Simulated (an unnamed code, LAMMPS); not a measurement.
## Glassy 75SiO2-21Na2O-4CoO (mol %) (71 atoms): a reference run and its variants

Density of this cell: 2.49 g/cm³. The cell holds 71 atoms: 18 Si, 10 Na, 1 Co and 42 O. Cell: a = 9.925 Å, b = 9.925 Å, c = 9.925 Å, α = 90.0°, β = 90.0°, γ = 90.0°. 71 atoms (18 Si, 10 Na, 1 Co, 42 O) placed at random at 2.44 g/cm³, melted at 4000 K for 10 ps at fixed volume with the Morse and Coulomb pair potential with partial charges (Pedone, Malavasi, Menziani, Cormack and Segre, J. Phys. Chem. B 110, 11780 (2006)). Quenched from 4000 K to 300 K at 30 K/ps and fixed volume, held 10 ps at zero pressure.

Geometry: as in the input.

Reference run: Kohn-Sham DFT, PBE, PAW (set soft_2), plane waves (unnamed code), cutoff 420 eV, k-mesh 2×2×2, gaussian smearing of 0.025 eV, spin polarised, started with a moment on one atom, ending at -3.0 μB in the cell.

- r.m.s. force component: 1.471 eV/Å
- pressure: 6.948 GPa
- gap (highest filled to lowest empty level): 0.8371 eV
- SCF cycles: 16
- time: 3.4 min on 8 threads of Arm Neoverse V2, shared host

Q: Estimate how much each variant changes the results, and its time and memory.
- cutoff 200 eV
- functional LDA
- dispersion D3(BJ)+ATM
- cutoff 250 eV
- functional BLYP
- Γ point alone
- functional PBEsol

Each row is set against the plane-wave reference (Kohn-Sham DFT, PBE, PAW (set soft_2), plane waves; r.m.s. force component 1.47 eV/Å). Energies are set beside the reference only for runs with its functional, potentials and electron count. The program adds a Pulay correction for the finite basis to its stress, so pressure follows the cutoff otherwise than in a code without one. Times are for 8 threads of Arm Neoverse V2, shared host. The reference's time includes Bader charges, ELF and grids, which some other runs skip.

```
                  run  Δ force, r.m.s. (meV/Å)  share of r.m.s. force (%)  Δ energy (meV/atom)  Δ pressure (GPa)  Δ gap (eV)  cycles     time  host memory (GiB)  moment (μB)
            reference                        -                          -                    -                 -           -      16  3.4 min                 10         -3.0
        cutoff 200 eV                      333                       22.6                 4707             0.787      -0.150      20     52 s                3.9         -3.0
       functional LDA                      168                       11.4                    -             -6.52      -0.642      19  2.1 min                 10         -3.0
dispersion D3(BJ)+ATM                     8.57                      0.583                    -             -1.65           0      16    2 min                 10         -3.0
        cutoff 250 eV                      140                       9.53                 1219              1.59     -0.0334      20     71 s                5.2         -3.0
      functional BLYP                     35.9                       2.44                    -              1.25      0.0244      16    2 min                 10         -3.0
        Γ point alone                     5.88                      0.400                 1.21           -0.0073       0.002      16     15 s                1.9         -3.0
    functional PBEsol                     60.4                       4.11                    -             -2.52      -0.249      16    2 min                 10         -3.0
```

Among the changes of functional, dispersion, potentials or spin set against this reference, functional LDA moves the forces most, by 168 meV/Å r.m.s. (11 %). Among numerical settings the force difference runs from 5.9 meV/Å (Γ point alone) to 333 meV/Å (cutoff 200 eV). The run was spin polarised, started with a moment on one atom, ending at -3.0 μB in the cell; that starting order needn't be the real material's, and it bears on forces, charges and levels. Without a Hubbard term or exact exchange, open shells on Co are likely too delocalised.

[Logs are printed without paths, hosts, clocks, repeated set-up lines and the standing remarks that a program may print on its own settings, such as how far it seeks lower states.]

[Hosts, paths, dates, database ids (printed as entryN), source tags and the programs' standing remarks are cut or masked in the printed files.]
